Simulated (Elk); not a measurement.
# MgSe (F-43m): optical spectra by all-electron TDDFT kernels and BSE, part 2 of 2

Can a cheap TDDFT kernel stand in for the Bethe-Salpeter equation in MgSe (F-43m)?

Elk 11.2.3 (patched build); LDA with a scissors shift, linear response and BSE, all-electron APW+lo. Known limits of the many-body steps: not at the basis limit; coarse k mesh; bindings not settled in the k mesh.

So far. Step 8 (Adiabatic LDA kernel): ε(0) = 4.23, tallest peak 10.5 at 6.22 eV. Step 10 (BSE): ε(0) = 4.92, tallest peak 17.9 at 5.06 eV; lowest state 3.731 eV.

## Step 11: BSE, triplet (no exchange term)

Level of this step: Bethe-Salpeter equation on LDA with a scissors shift, all-electron APW+lo (Elk).

Input file elk.in:

```
tasks
  185
  186
  187

xctype
  3

rgkmax
  8.5

gmaxvr
  18.0

lmaxapw
  10

lmaxo
  8

nxlo
  2

lorbcnd
  .true.

autolinengy
  .true.

tshift
  .false.

ngridk
  4 4 4

vkloff
  0.05 0.15 0.25

nempty
  10

swidth
  0.00551

scissor
  0.06358

gmaxrf
  2.5

wplot
  262 100 0
  0.0 0.4826

optcomp
  1 1
  2 2
  3 3

nvbse
  3

ncbse
  3

hxbse
  .false.

sppath
  './'

avec
  0.0000000000 5.6104602259 5.6104602259
  5.6104602259 0.0000000000 5.6104602259
  5.6104602259 5.6104602259 -0.0000000000

atoms
  2
  'Mg.in'
  1
  0.0000000000 0.0000000000 0.0000000000
  'Se.in'
  1
  0.2500000000 0.2500000000 0.2500000000
```

Run with:

```bash
$ OMP_NUM_THREADS=8 elk > log
```

Numbers of over 12 decimals in the logs are rounded to 6 here.

Output:

```text
┌─────────────────────────────────┐
│ Elk code version 11.2.3 started │
└─────────────────────────────────┘

┌────────────────────┐
│ Current task : 185 │
└────────────────────┘

Info(writehmlbse): setting up BSE Hamiltonian matrix
Info(hmldbse): 1 of 64 k-points
Info(hmldbse): 2 of 64 k-points
[... further progress lines ...]

Info(writehmlbse): BSE Hamiltonian matrix written to HMLBSE.OUT

┌────────────────────┐
│ Current task : 186 │
└────────────────────┘
Info(writeevbse): diagonalising the BSE Hamiltonian matrix

Info(writeevbse):
 BSE eigenvectors and eigenvalues written to EVBSE.OUT
 BSE eigenvalues written to EIGVAL_BSE.OUT

┌────────────────────┐
│ Current task : 187 │
└────────────────────┘

Info(dielectric_bse):
 dielectric tensor written to EPSILON_BSE_ij.OUT
 for components
  i = 1, j = 1
  i = 2, j = 2
  i = 3, j = 3

┌──────────────────┐
│ Elk code stopped │
└──────────────────┘
```

The job ended after 17 s (8 threads of Arm Neoverse V1, shared host; peak memory 0.2 GiB).

The lowest triplet lies at 3.703 eV; without spin-orbit coupling triplets are dark, so no spectrum is read.

## Step 12: BSE, no direct term

elk.in, as its differences from that of step 11:

```diff
@@ -65,3 +65,3 @@
 
-hxbse
+hdbse
   .false.
```

Run with:

```bash
$ OMP_NUM_THREADS=8 elk > log
```

Output:

```text
┌─────────────────────────────────┐
│ Elk code version 11.2.3 started │
└─────────────────────────────────┘

┌────────────────────┐
│ Current task : 185 │
└────────────────────┘

Info(writehmlbse): setting up BSE Hamiltonian matrix
Info(hmlxbse): 1 of 64 k-points
Info(hmlxbse): 6 of 64 k-points
[... further progress lines ...]

Info(writehmlbse): BSE Hamiltonian matrix written to HMLBSE.OUT

┌────────────────────┐
│ Current task : 186 │
└────────────────────┘
Info(writeevbse): diagonalising the BSE Hamiltonian matrix

Info(writeevbse):
 BSE eigenvectors and eigenvalues written to EVBSE.OUT
 BSE eigenvalues written to EIGVAL_BSE.OUT

┌────────────────────┐
│ Current task : 187 │
└────────────────────┘

Info(dielectric_bse):
 dielectric tensor written to EPSILON_BSE_ij.OUT
 for components
  i = 1, j = 1
  i = 2, j = 2
  i = 3, j = 3

┌──────────────────┐
│ Elk code stopped │
└──────────────────┘
```

It took 7 s on 8 threads; peak memory 0.2 GiB; 59 s of CPU time.

ε(0) = 3.99, tallest peak 9.97 at 7.17 eV; lowest state 4.357 eV.

## Step 13: BSE, fewer transitions

elk.in, as its differences from that of step 12:

```diff
@@ -60,9 +60,6 @@
 nvbse
-  3
+  2
 
 ncbse
-  3
-
-hdbse
-  .false.
+  2
```

Run with:

```bash
$ OMP_NUM_THREADS=8 elk > log
```

Output:

```text
┌─────────────────────────────────┐
│ Elk code version 11.2.3 started │
└─────────────────────────────────┘

┌────────────────────┐
│ Current task : 185 │
└────────────────────┘

Info(writehmlbse): setting up BSE Hamiltonian matrix
Info(hmlxbse): 1 of 64 k-points
Info(hmlxbse): 2 of 64 k-points
[... further progress lines ...]

Info(writehmlbse): BSE Hamiltonian matrix written to HMLBSE.OUT

┌────────────────────┐
│ Current task : 186 │
└────────────────────┘
Info(writeevbse): diagonalising the BSE Hamiltonian matrix

Info(writeevbse):
 BSE eigenvectors and eigenvalues written to EVBSE.OUT
 BSE eigenvalues written to EIGVAL_BSE.OUT

┌────────────────────┐
│ Current task : 187 │
└────────────────────┘

Info(dielectric_bse):
 dielectric tensor written to EPSILON_BSE_ij.OUT
 for components
  i = 1, j = 1
  i = 2, j = 2
  i = 3, j = 3

┌──────────────────┐
│ Elk code stopped │
└──────────────────┘
```

The job ended after 15 s (8 threads; peak memory 0.19 GiB).

ε(0) = 4.29, tallest peak 17.6 at 5.11 eV; lowest state 3.738 eV.

## Step 14: BSE, beyond Tamm-Dancoff

elk.in, as its differences from that of step 13:

```diff
@@ -60,6 +60,9 @@
 nvbse
-  2
+  3
 
 ncbse
-  2
+  3
+
+bsefull
+  .true.
```

Run with:

```bash
$ OMP_NUM_THREADS=8 elk > log
```

Output:

```text
┌─────────────────────────────────┐
│ Elk code version 11.2.3 started │
└─────────────────────────────────┘

┌────────────────────┐
│ Current task : 185 │
└────────────────────┘

Info(writehmlbse): setting up BSE Hamiltonian matrix
Info(hmlxbse): 1 of 64 k-points
Info(hmlxbse): 2 of 64 k-points
[... further progress lines ...]

Info(writehmlbse): BSE Hamiltonian matrix written to HMLBSE.OUT

┌────────────────────┐
│ Current task : 186 │
└────────────────────┘
Info(writeevbse): diagonalising the BSE Hamiltonian matrix

Info(writeevbse):
 BSE eigenvectors and eigenvalues written to EVBSE.OUT
 BSE eigenvalues written to EIGVAL_BSE.OUT

┌────────────────────┐
│ Current task : 187 │
└────────────────────┘

Info(dielectric_bse):
 dielectric tensor written to EPSILON_BSE_ij.OUT
 for components
  i = 1, j = 1
  i = 2, j = 2
  i = 3, j = 3

┌──────────────────┐
│ Elk code stopped │
└──────────────────┘
```

Elapsed: 40 s, on 8 threads; peak memory 0.23 GiB.

ε(0) = 4.92, tallest peak 17.9 at 5.06 eV; lowest state 3.731 eV.

## Step 15: BSE, more valence bands than there are

elk.in, as its differences from that of step 14:

```diff
@@ -60,3 +60,3 @@
 nvbse
-  3
+  200
 
@@ -64,5 +64,2 @@
   3
-
-bsefull
-  .true.
```

Run with:

```bash
$ OMP_NUM_THREADS=8 elk > log
```

Output:

```text
┌─────────────────────────────────┐
│ Elk code version 11.2.3 started │
└─────────────────────────────────┘

┌────────────────────┐
│ Current task : 185 │
└────────────────────┘

Error(genidxbse): not enough valence states, reduce nvbse
```

The job ended after 0.36 s (8 threads; peak memory 0.11 GiB).

The run stopped with an error after 0.36 s.

The program's words: Error(genidxbse): not enough valence states, reduce nvbse

The fault put into this input: more valence bands than there are.

## Step 16: The spectra together

All on the shifted 4×4×4 mesh, broadened by 0.15 eV. Times are wall times on 8 threads of Arm Neoverse V1, shared host, good to a factor of about two. BSE times leave out the screening step.

```tsv
level	ε(0)	tallest peak (eV)	height	lowest state (eV)	binding (eV)	time
independent particles	4.65	7.12	12.3	-	-	1.2 s
RPA with local fields	4.08	6.22	10.1	-	-	2.7 s
bootstrap kernel	4.65	6.06	14.6	-	-	2.7 s
adiabatic LDA kernel	4.23	6.22	10.5	-	-	4.5 s
BSE	4.92	5.06	17.9	3.731	0.614	24 s
BSE, triplet (no exchange term)	-	-	-	3.703	0.643	17 s
BSE, no direct term	3.99	7.17	9.97	4.357	-0.011	7 s
BSE, fewer transitions	4.29	5.11	17.6	3.738	0.607	15 s
BSE, beyond Tamm-Dancoff	4.92	5.06	17.9	3.731	0.615	40 s
```

## Step 17: Summary of results

```yaml
lda_gap: 2.40 eV
tb09_gap: 4.13 eV (loop not fully converged; the shift rests on it)
lowest_exciton_bse: 3.73 eV (not settled in the k mesh)
kernel_nearest_to_bse: bootstrap kernel
```

Judged by the weight under ε₂ up to 1 eV above the direct gap, bootstrap kernel comes nearest to BSE (31 % of it); the others hold 19 % (independent particles), 19 % (adiabatic LDA kernel) and 18 % (RPA with local fields). BSE puts the lowest exciton at 3.73 eV, 0.61 eV under the least direct gap on this mesh; one mesh cell's Coulomb term is 0.67 eV, so the binding is not shown settled. Local fields lower ε(0) from 4.65 to 4.08. BSE gives 4.92 from its narrow window of bands, against 3.99 without the direct term. No kernel puts its tallest peak under the direct gap; smaller peaks under it are not judged by this test. The variant «triplet (no exchange term)» moves the lowest state by −0.028 eV. The variant «no direct term» moves the lowest state by +0.625 eV. The variant «fewer transitions» moves the lowest state by +0.007 eV. The variant «beyond Tamm-Dancoff» moves the lowest state by under 1 meV. The mesh is coarse, so peak shapes are jagged and only trends between levels carry over. The shifted mesh breaks the symmetry, so axes that should agree can differ.

[Paths, hosts, dates, memory and timing lines, banners, echoed tables and standing remarks are left out of the program output.]

[Logs are printed without paths, hosts, clocks, repeated set-up lines and the standing remarks that a program may print on its own settings, such as how far it seeks lower states.]

[Runs of the session that timed out or met a known fault of the program may be left out.]

[Hosts, paths, dates, database ids (printed as entryN), source tags and the programs' standing remarks are cut or masked in the printed files.]
